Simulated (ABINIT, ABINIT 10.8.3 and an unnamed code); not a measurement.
## Excitons of MgO (Periclase) on ever denser meshes

Wanted: excitons and ε₂ of MgO (Periclase), with cost.

Main program and level: ABINIT 10.8.3 and the unnamed code; PBE and many-body steps on it, plane waves.

The database entry behind the starting cell differs from later determinations by our own check (about 0.1 % long), so it need not match the best structure at ambient conditions.

**1. The structure**

Symmetry: Fm-3m, No. 225, cubic system. Conventional cell: a = 4.217 Å, b = 4.217 Å, c = 4.217 Å, α = 90.00°, β = 90.00°, γ = 90.00°. Mg has 6 O at 2.11 Å nearest. Nearest to O lie 6 Mg at 2.11 Å. Farther neighbours and most contacts between anions are not listed.

The cell and positions come from the Crystallography Open Database and are kept as given unless a step says otherwise.

**2. Empty states on the mesh, 6×6×6 mesh, 118 bands**

This step: ABINIT 10.8.3; DFT, PBE, plane waves, norm-conserving pseudopotentials.

The sums over transitions need many empty states on a uniform mesh; this step solves for them.

Contents of run.abi:

```
acell 3*1.0 Angstrom
rprim 
  -0.000000000000 2.108500000000 2.108500000000
  2.108500000000 0.000000000000 2.108500000000
  2.108500000000 2.108500000000 0.000000000000
ntypat 2
znucl 12 8
natom 2
typat 1 2
xred 
  0.000000000000 0.000000000000 0.000000000000
  0.500000000000 0.500000000000 0.500000000000
pp_dirpath "pseudos"
pseudos "Mg.upf, O.upf"
ecut 38
ngkpt 6 6 6
nshiftk 1
shiftk 0 0 0
kptopt 1
chksymbreak 0
irdden 1
istwfk *1
nband 118
prtvol 0
optdriver 6
gwr_task "HDIAGO"
paral_kgb 0
occopt 1
indata_prefix "in"
outdata_prefix "out"
tmpdata_prefix "tmp"
```

Run with:

```bash
$ OMP_NUM_THREADS=1 mpirun -n 4 abinit run.abi > log
```

The log of the run:

```text
.Version 10.8.3 of ABINIT. v10.8.2 released Aug 2026.

 Symmetries : space group Fm -3 m (#225); Bravais cF (face-center cubic)
[... echo of the input left out ...]
== DATASET  1 ==================================================================
-   mpi_nproc: 4, omp_nthreads: 1 (-1 if OMP is not activated)

--- !DatasetInfo
iteration_state: {dtset: 1, }
dimensions: {natom: 2, nkpt: 16, mband: 118, nsppol: 1, nspinor: 1, nspden: 1, mpw: 1430, }
cutoff_energies: {ecut:  38.0, pawecutdg:  -1.0, }
[...]
Direct band gap semiconductor
 Fundamental gap:     4.733 (eV)
   VBM:     4.693 (eV) at k: [ 0.0000E+00,  0.0000E+00,  0.0000E+00]
   CBM:     9.426 (eV) at k: [ 0.0000E+00,  0.0000E+00,  0.0000E+00]
 Direct gap:         4.733 (eV) at k: [ 0.0000E+00,  0.0000E+00,  0.0000E+00]

== END DATASET(S) ==============================================================
================================================================================

 -outvars: echo values of variables after computation  --------
           etotal      0.0000000000E+00
            nband         118
             nkpt          16
          spgroup         225
 [... the other variables as echoed above ...]

 Calculation completed.
```

Elapsed: 12 s, on 4 MPI ranks of Arm Neoverse V1, shared host; peak memory 0.68 GiB.

This step gave:

| Property | Result |
| --- | --- |
| gap | 4.733 eV |
| k of the valence top | 0, 0, 0 |
| k of the conduction bottom | 0, 0, 0 |
| least direct gap | 4.733 eV |
| k points computed | 16 |
| lowest point of the top converged band, above the valence top | 159.2298 eV |

On this mesh the gap is 4.733 eV.

The density comes from a self-consistent run that is not shown.

**3. Screening, 6×6×6 mesh, 110 bands, screening to 239.5 eV**

The RPA dielectric matrix is built and inverted for each q.

This step: RPA screening on PBE, plane waves, norm-conserving pseudopotentials.

Edit run.abi of step 2 so:

```diff
@@ -20,10 +20,11 @@
 chksymbreak 0
-irdden 1
 istwfk *1
-nband 118
-prtvol 0
-optdriver 6
-gwr_task "HDIAGO"
-paral_kgb 0
 occopt 1
+irdwfk 1
+optdriver 3
+nband 110
+ecuteps 8.8
+inclvkb 2
+awtr 1
+symchi 1
 indata_prefix "in"
```

The log of the run:

```text
.Version 10.8.3 of ABINIT. v10.8.2 released Aug 2026.

 Symmetries : space group Fm -3 m (#225); Bravais cF (face-center cubic)
[... echo of the input left out ...]
== DATASET  1 ==================================================================
-   mpi_nproc: 4, omp_nthreads: 1 (-1 if OMP is not activated)

--- !DatasetInfo
iteration_state: {dtset: 1, }
dimensions: {natom: 2, nkpt: 16, mband: 110, nsppol: 1, nspinor: 1, nspden: 1, mpw: 1430, }
cutoff_energies: {ecut:  38.0, pawecutdg:  -1.0, }
[...]
--------------------------------------------------------------------------------
[... chi0 elements left out ...]
 For q-point:  0.000010 0.000020 0.000030
  dielectric constant =   3.0350
  dielectric constant without local fields =   3.2570

  Average fulfillment of the sum rule on Im[epsilon] for q-point    1 :     75.55  [%]
[... wings left out ...]
  q-point number  2        q = ( 0.166667, 0.000000, 0.000000) [r.l.u.]
--------------------------------------------------------------------------------
[... chi0 elements left out ...]
  Average fulfillment of the sum rule on Im[epsilon] for q-point    2 :     89.13  [%]

 [... 14 further q-points ...]
```

The job ended after 86 s (4 MPI ranks; peak memory 0.84 GiB).

Numbers from this step:

- ε∞ with local fields, on this mesh, along the program's q direction: 3.035
- the same without local fields: 3.257
- plasma frequency: 34.30 eV
- plane waves in the screening matrix: 169

Local fields lower ε∞ by 7 %.

**4. Self-energy, 6×6×6 mesh, 110 bands, screening to 239.5 eV**

The self-energy is evaluated for the states that the input lists, and the levels follow from it, in one-shot runs by the linearised quasiparticle equation.

This step: G0W0 on PBE, plane waves, norm-conserving pseudopotentials.

Edit run.abi of step 3 so:

```diff
@@ -23,8 +23,15 @@
 irdwfk 1
-optdriver 3
+optdriver 4
 nband 110
+gwcalctyp 0
+ecutsigx 38
+symsigma 1
+nkptgw 1
+kptgw 
+  0.0000000000 0.0000000000 0.0000000000
+bdgw 
+  6 12
 ecuteps 8.8
-inclvkb 2
-awtr 1
-symchi 1
+irdscr 1
+ppmodel 1
 indata_prefix "in"
```

The log of the run:

```text
.Version 10.8.3 of ABINIT. v10.8.2 released Aug 2026.

 Symmetries : space group Fm -3 m (#225); Bravais cF (face-center cubic)
[... echo of the input left out ...]
== DATASET  1 ==================================================================
-   mpi_nproc: 4, omp_nthreads: 1 (-1 if OMP is not activated)

--- !DatasetInfo
iteration_state: {dtset: 1, }
dimensions: {natom: 2, nkpt: 16, mband: 110, nsppol: 1, nspinor: 1, nspden: 1, mpw: 1430, }
cutoff_energies: {ecut:  38.0, pawecutdg:  -1.0, }
[...]
10  20.632  -9.568  -3.679  -4.640   0.866  -0.155  -8.487   1.081  21.713
       11  20.632  -9.568  -3.679  -4.640   0.866  -0.155  -8.487   1.081  21.713
       12  20.632  -9.568  -3.679  -4.640   0.866  -0.155  -8.487   1.081  21.713

== END DATASET(S) ==============================================================
================================================================================

 -outvars: echo values of variables after computation  --------
           etotal      0.0000000000E+00
            nband         110
             nkpt          16
          spgroup         225
 [... the other variables as echoed above ...]

 Calculation completed.
```

Wall time 6.8 s (4 MPI ranks); peak memory 0.78 GiB; 27 s of CPU time.

This step gave:

* G0W0 gap on the points computed: 7.024 eV
* starting gap on the mesh: 4.733 eV
* k of the valence top: 0, 0, 0
* k of the conduction bottom: 0, 0, 0
* least direct G0W0 gap on the computed points: 7.024 eV

The gap on the mesh goes from 4.73 eV to 7.02 eV, a correction of +2.29 eV.

The gap opens by 2.291 eV; the next steps shift the empty bands rigidly by 2.291 eV.

**5. Excitons**

Light makes an electron and a hole together. The Bethe-Salpeter equation adds their screened attraction and their exchange, in a window of bands around the gap.

This step: Bethe-Salpeter equation on PBE with a scissors shift, plane waves, norm-conserving pseudopotentials.

Edit run.abi of step 4 so:

```diff
@@ -23,15 +23,17 @@
 irdwfk 1
-optdriver 4
-nband 110
-gwcalctyp 0
-ecutsigx 38
-symsigma 1
-nkptgw 1
-kptgw 
-  0.0000000000 0.0000000000 0.0000000000
-bdgw 
-  6 12
-ecuteps 8.8
+optdriver 99
+bs_calctype 1
+mbpt_sciss 2.291 eV
+bs_loband 6
+nband 10
+bs_exchange_term 1
+bs_coulomb_term 11
+bs_coupling 0
+bs_algorithm 1
+bs_freq_mesh 0 13 0.1 eV
+zcut 0.15 eV
+ecuteps 4
+ecutwfn 19
+inclvkb 2
 irdscr 1
-ppmodel 1
 indata_prefix "in"
```

The log of the run:

```text
.Version 10.8.3 of ABINIT. v10.8.2 released Aug 2026.

 Symmetries : space group Fm -3 m (#225); Bravais cF (face-center cubic)
[... echo of the input left out ...]
== DATASET  1 ==================================================================
-   mpi_nproc: 4, omp_nthreads: 1 (-1 if OMP is not activated)

--- !DatasetInfo
iteration_state: {dtset: 1, }
dimensions: {natom: 2, nkpt: 16, mband: 10, nsppol: 1, nspinor: 1, nspden: 1, mpw: 531, }
cutoff_energies: {ecut:  19.0, pawecutdg:  -1.0, }
electrons: {nelect:   1.60000000E+01, charge:   0.00000000E+00, occopt:   1.00000000E+00, tsmear:   1.00000000E-02, }

 Exciton: Calculation of dielectric properties by solving the Bethe-Salpeter equation
 in frequency domain and reciprocal space on a transitions basis set.
 Based on a program developed by L. Reining, V. Olevano, F. Sottile,
 S. Albrecht, and G. Onida. Incorporated in ABINIT by M. Giantomassi.

.Using double precision arithmetic ; gwpc =  8

[... cell and pseudopotentials left out ...]
--------------------------------------------------------------------------------

 ==== K-mesh for the wavefunctions ====
 Number of points in the irreducible wedge :    16
[... list of points left out ...]
 Together with 48 symmetry operations and time-reversal symmetry
 yields   216 points in the full Brillouin Zone.

 ==== Q-mesh for the screening function ====
 Number of points in the irreducible wedge :    16
[... list of points left out ...]
 Together with 48 symmetry operations and time-reversal symmetry
 yields   216 points in the full Brillouin Zone.

 vcoul_init : cutoff-mode = AUXILIARY_FUNCTION
 q-points for optical limit:   1
     1)      0.000010    0.000020    0.000030
 setmesh: FFT mesh size selected  =    15x   15x   15
          total number of points  =         3375

 ==== Fundamental parameters for the solution of the Bethe-Salpeter equation: ====
 Algorithm: Direct diagonalization.
 Dimension of the v, W matrices,  npweps  = 59
 Cutoff for the wavefunctions,    npwwfn  = 531
 Number of k-points in the IBZ,   nkibz   = 16
 Highest empty band included,     nband   = 10
 === Spin UP ===
 Number of resonant transitions          1296
 Lowest occupied state                   6
 Highest occupied state                  8
 Lowest unoccupied state                 9
 Highest unoccupied state                10
 Minimum frequency [eV]           Emin    =   0.00
 Maximum frequency [eV]           Emax    =  13.00
 Frequency step [eV]              dE      =   0.10
 Lorentzian broadening [eV]       eta     =   0.15
 RPA L0 with KS energies and KS wavefunctions
 Scissors operator energy [eV] =          2.29
 Local fields effects (v term) included
 Excitonic effects (W term) included
 Full W_GG' included
 W is read from an external SCR file
 Resonant-only calculation (Hermitian case)

 Calculating epsilon_Macro(q-->0,w), along the following directions:
 q = (  0.732254  0.000000  0.000000) [r.l.u.]
 q = (  0.000000  0.732254  0.000000) [r.l.u.]
 q = (  0.000000  0.000000  0.732254) [r.l.u.]
 q = (  0.000000  0.634151  0.634151) [r.l.u.]
 q = (  0.634151  0.000000  0.634151) [r.l.u.]
 q = (  0.634151  0.634151  0.000000) [r.l.u.]
 Number of electrons calculated from density =   15.9490; Expected =   16.0000
 average of density, n =  0.126063
 r_s =    1.2372
 omega_plasma =   34.2491 [eV]

. Writing resonant excitonic Hamiltonian on file out_BSR; file size=   0.01 [Gb].
 Direct diagonalization of the resonant excitonic Hamiltonian, Matrix size= 1296
. Using LAPACK sequential version.
 Excitonic eigenvalues in eV up to n=   32
   6.13034   6.13109   6.13117   7.46205   7.46790   7.46842   7.70013   7.70087
   7.70090   7.71334   7.71339   7.79977   7.79979   7.80011   7.81402   7.81411
   7.81414   7.81743   7.81745   8.38724   8.38919   8.38937   8.42837   8.42842
   8.42916   8.45728   8.45774   8.45776   8.48243   8.48245   8.48246   9.02745

 First excitonic eigenvalue=    6.13 [eV]
 Last  excitonic eigenvalue=   19.88 [eV]

 GW  direct gap       7.02  0.00 [eV]
 EXC direct gap       6.13  0.00 [eV]
 EXC binding energy   0.89  0.00 [eV]

 Excitonic eigenvalues up to the GW energy gap [eV]
  1 (  6.13  0.00)
  2 (  6.13  0.00)
  3 (  6.13  0.00)

 Macroscopic dielectric function:
 omega [eV] <KS_RPA_nlf>  <GW_RPA_nlf>  <BSE>
   0.0000   2.6022   0.0000   2.2886   0.0000   2.5770   0.0000
   0.1000   2.6024   0.0006   2.2887   0.0003   2.5772   0.0006
   0.2000   2.6031   0.0012   2.2890   0.0006   2.5778   0.0011
   0.3000   2.6041   0.0018   2.2895   0.0009   2.5787   0.0017
   0.4000   2.6055   0.0025   2.2902   0.0012   2.5801   0.0023
   0.5000   2.6074   0.0031   2.2910   0.0015   2.5818   0.0029
   0.6000   2.6096   0.0037   2.2921   0.0017   2.5839   0.0035
   0.7000   2.6123   0.0044   2.2934   0.0020   2.5864   0.0040
   0.8000   2.6155   0.0050   2.2948   0.0023   2.5893   0.0046
   0.9000   2.6190   0.0057   2.2965   0.0026   2.5925   0.0053

 Writing KS-RPA macroscopic dielectric function without local fields to file: out_RPA_NLF_MDF
 Writing GW-RPA macroscopic dielectric function without local fields to file: out_GW_NLF_MDF
 Writing EXC Macroscopic dielectric function to file: out_EXC_MDF

== END DATASET(S) ==============================================================
================================================================================

 -outvars: echo values of variables after computation  --------
           etotal      0.0000000000E+00
            nband          10
             nkpt          16
          spgroup         225
 [... the other variables as echoed above ...]

 Calculation completed.
```

Wall time 20 s (4 MPI ranks); peak memory 0.29 GiB; 78 s of CPU time.

Numbers from this step:

- direct gap of the transition levels: 7.024 eV
- transitions in the window: 1296
- first strong exciton (over a fiftieth of the strongest listed): 6.130 eV
- lowest state: 6.130 eV
- binding of the lowest state below the direct gap: 0.8937 eV
- Coulomb term of one mesh cell: 0.8454 eV

The binding is 1.1 times the screened Coulomb term of one mesh cell (0.85 eV), so it is not shown settled.

The lowest state lies at 6.130 eV, 0.894 eV under the direct gap.

Lines within 3 meV are set at the lowest of them, and the highest group, which the list may cut short, is left out. Lines of the exciton spectrum (strongest = 100):

```csv
position (eV),lines merged,"oscillator strength, relative"
6.130,3,52
7.462,1,53
7.468,2,100
7.700,3,0.0
7.713,2,0.0
7.800,3,0.0
```

The ε₂ has structure finer than the step of the table below, so its rows give means over 0.25 eV, whole bins alone (the curve runs from 0 to 13 eV). Peaks (eV: height): BSE 6.100: 2.87, 7.500: 8.13, 8.400: 2.33, 9.200: 6.57, 10.900: 3.95, 12.300: 5.18; no electron-hole interaction 7.000: 1.05, 8.600: 3.36, 9.300: 1.90, 10.400: 3.72, 11.300: 4.11, 12.100: 4.75, 12.800: 3.75; Kohn-Sham, no shift 6.300: 3.32, 8.100: 3.68, 9.000: 4.09, 9.800: 4.76, 10.500: 3.77, 11.000: 6.99, 12.700: 3.68.

Mean over the three Cartesian directions of q; broadening 0.15 eV; transition window only. Limits: finite bands, cutoff and mesh; exciton not shown settled in the k mesh. Table of ε₂ by photon energy; means over each step:

```csv
photon energy (eV),BSE,no electron-hole interaction,"Kohn-Sham, no shift"
0.25,0.00142,7.5e-4,0.00152
0.50,0.00290,0.00147,0.00310
0.75,0.00435,0.00215,0.00470
1.00,0.00591,0.00293,0.00640
1.25,0.00752,0.00375,0.00816
1.50,0.00923,0.00453,0.0101
1.75,0.0110,0.00537,0.0122
2.00,0.0130,0.00623,0.0145
2.25,0.0152,0.00720,0.0171
2.50,0.0176,0.00820,0.0202
2.75,0.0204,0.00925,0.0238
3.00,0.0235,0.0104,0.0284
3.25,0.0272,0.0117,0.0344
3.50,0.0315,0.0131,0.0428
3.75,0.0368,0.0146,0.0559
4.00,0.0434,0.0164,0.0803
4.25,0.0518,0.0184,0.142
4.50,0.0632,0.0207,0.408
4.75,0.0792,0.0234,0.846
5.00,0.104,0.0268,0.376
5.25,0.147,0.0310,0.200
5.50,0.241,0.0365,0.210
5.75,0.534,0.0442,0.325
6.00,1.81,0.0562,0.817
6.25,1.94,0.0776,2.48
6.50,0.726,0.129,1.71
6.75,0.604,0.332,0.999
7.00,1.04,0.844,1.57
7.25,3.41,0.453,0.876
7.50,6.59,0.212,0.727
7.75,2.43,0.204,1.31
8.00,1.12,0.298,2.97
8.25,1.61,0.668,3.01
8.50,1.77,2.22,2.61
8.75,1.49,2.03,2.50
9.00,3.52,0.980,3.60
9.25,5.61,1.54,2.64
9.50,3.21,1.00,3.16
9.75,2.16,0.696,4.44
10.00,2.26,1.15,2.79
10.25,2.24,2.70,2.64
10.50,2.16,3.20,3.48
10.75,2.41,2.56,3.30
11.00,3.54,2.49,6.00
11.25,2.70,3.46,4.86
11.50,1.87,2.87,2.67
11.75,3.05,2.85,2.89
12.00,3.49,4.41,2.83
12.25,4.35,3.13,3.35
12.50,3.65,2.46,3.29
12.75,2.10,3.50,3.53
```

**6. Triplet (no exchange term)**

Edit run.abi of step 5 so:

```diff
@@ -28,3 +28,3 @@
 nband 10
-bs_exchange_term 1
+bs_exchange_term 0
 bs_coulomb_term 11
@@ -32,3 +32,3 @@
 bs_algorithm 1
-bs_freq_mesh 0 13 0.1 eV
+bs_freq_mesh 0 11 0.1 eV
 zcut 0.15 eV
```

The log of the run:

```text
.Version 10.8.3 of ABINIT. v10.8.2 released Aug 2026.

 Symmetries : space group Fm -3 m (#225); Bravais cF (face-center cubic)
[... echo of the input left out ...]
== DATASET  1 ==================================================================
-   mpi_nproc: 4, omp_nthreads: 1 (-1 if OMP is not activated)

--- !DatasetInfo
iteration_state: {dtset: 1, }
dimensions: {natom: 2, nkpt: 16, mband: 10, nsppol: 1, nspinor: 1, nspden: 1, mpw: 531, }
cutoff_energies: {ecut:  19.0, pawecutdg:  -1.0, }
electrons: {nelect:   1.60000000E+01, charge:   0.00000000E+00, occopt:   1.00000000E+00, tsmear:   1.00000000E-02, }

 Exciton: Calculation of dielectric properties by solving the Bethe-Salpeter equation
 in frequency domain and reciprocal space on a transitions basis set.
 Based on a program developed by L. Reining, V. Olevano, F. Sottile,
 S. Albrecht, and G. Onida. Incorporated in ABINIT by M. Giantomassi.

.Using double precision arithmetic ; gwpc =  8

[... cell and pseudopotentials left out ...]
--------------------------------------------------------------------------------

 ==== K-mesh for the wavefunctions ====
 Number of points in the irreducible wedge :    16
[... list of points left out ...]
 Together with 48 symmetry operations and time-reversal symmetry
 yields   216 points in the full Brillouin Zone.

 ==== Q-mesh for the screening function ====
 Number of points in the irreducible wedge :    16
[... list of points left out ...]
 Together with 48 symmetry operations and time-reversal symmetry
 yields   216 points in the full Brillouin Zone.

 vcoul_init : cutoff-mode = AUXILIARY_FUNCTION
 q-points for optical limit:   1
     1)      0.000010    0.000020    0.000030
 setmesh: FFT mesh size selected  =    15x   15x   15
[...]
q = (  0.634151  0.634151  0.000000) [r.l.u.]
 Number of electrons calculated from density =   15.9490; Expected =   16.0000
 average of density, n =  0.126063
 r_s =    1.2372
 omega_plasma =   34.2491 [eV]

. Writing resonant excitonic Hamiltonian on file out_BSR; file size=   0.01 [Gb].
 Direct diagonalization of the resonant excitonic Hamiltonian, Matrix size= 1296
. Using LAPACK sequential version.
 Excitonic eigenvalues in eV up to n=   32
   6.10084   6.10220   6.10232   7.36202   7.37121   7.37195   7.70012   7.70059
   7.70067   7.70451   7.70462   7.79504   7.79508   7.79551   7.81387   7.81396
   7.81400   7.81743   7.81745   8.35600   8.35908   8.35934   8.41898   8.41907
   8.42004   8.45727   8.45773   8.45775   8.48242   8.48244   8.48245   8.94666

 First excitonic eigenvalue=    6.10 [eV]
 Last  excitonic eigenvalue=   18.63 [eV]

 GW  direct gap       7.02  0.00 [eV]
 EXC direct gap       6.10  0.00 [eV]
 EXC binding energy   0.92  0.00 [eV]

 Excitonic eigenvalues up to the GW energy gap [eV]
  1 (  6.10  0.00)
  2 (  6.10  0.00)
  3 (  6.10  0.00)

 Macroscopic dielectric function:
 omega [eV] <KS_RPA_nlf>  <GW_RPA_nlf>  <BSE>
   0.0000   2.6022   0.0000   2.2886   0.0000   2.6162   0.0000
   0.1000   2.6024   0.0006   2.2887   0.0003   2.6165   0.0006
   0.2000   2.6031   0.0012   2.2890   0.0006   2.6171   0.0012
[...]
0.8000   2.6155   0.0050   2.2948   0.0023   2.6295   0.0050
   0.9000   2.6190   0.0057   2.2965   0.0026   2.6331   0.0057

 Writing KS-RPA macroscopic dielectric function without local fields to file: out_RPA_NLF_MDF
 Writing GW-RPA macroscopic dielectric function without local fields to file: out_GW_NLF_MDF
 Writing EXC Macroscopic dielectric function to file: out_EXC_MDF

== END DATASET(S) ==============================================================
================================================================================

 -outvars: echo values of variables after computation  --------
           etotal      0.0000000000E+00
            nband          10
             nkpt          16
          spgroup         225
 [... the other variables as echoed above ...]

 Calculation completed.
```

Wall time 19 s (4 MPI ranks); peak memory 0.29 GiB; 74 s of CPU time.

The lowest triplet lies at 6.101 eV; without spin-orbit coupling triplets are dark, so no spectrum is read.

(Continued in part 2 of 3.)

[Paths, hosts, dates, memory and timing lines, banners, echoed tables and standing remarks are left out of the program output.]

[Logs are printed without paths, hosts, clocks, repeated set-up lines and the standing remarks that a program may print on its own settings, such as how far it seeks lower states.]

[Runs of the session that timed out or met a known fault of the program may be left out.]

[Hosts, paths, dates, database ids (printed as entryN), source tags and the programs' standing remarks are cut or masked in the printed files.]

[G0W0 gaps are taken among the corrected bands and points alone; a level outside them can change the order at an edge.]

[Where the unnamed code stands beside ABINIT at settings called matched, ABINIT's density can come from a denser mesh and the files from another edition; pairs whose starting gaps differed by over 0.03 eV were left out, so agreement reads better than it is.]
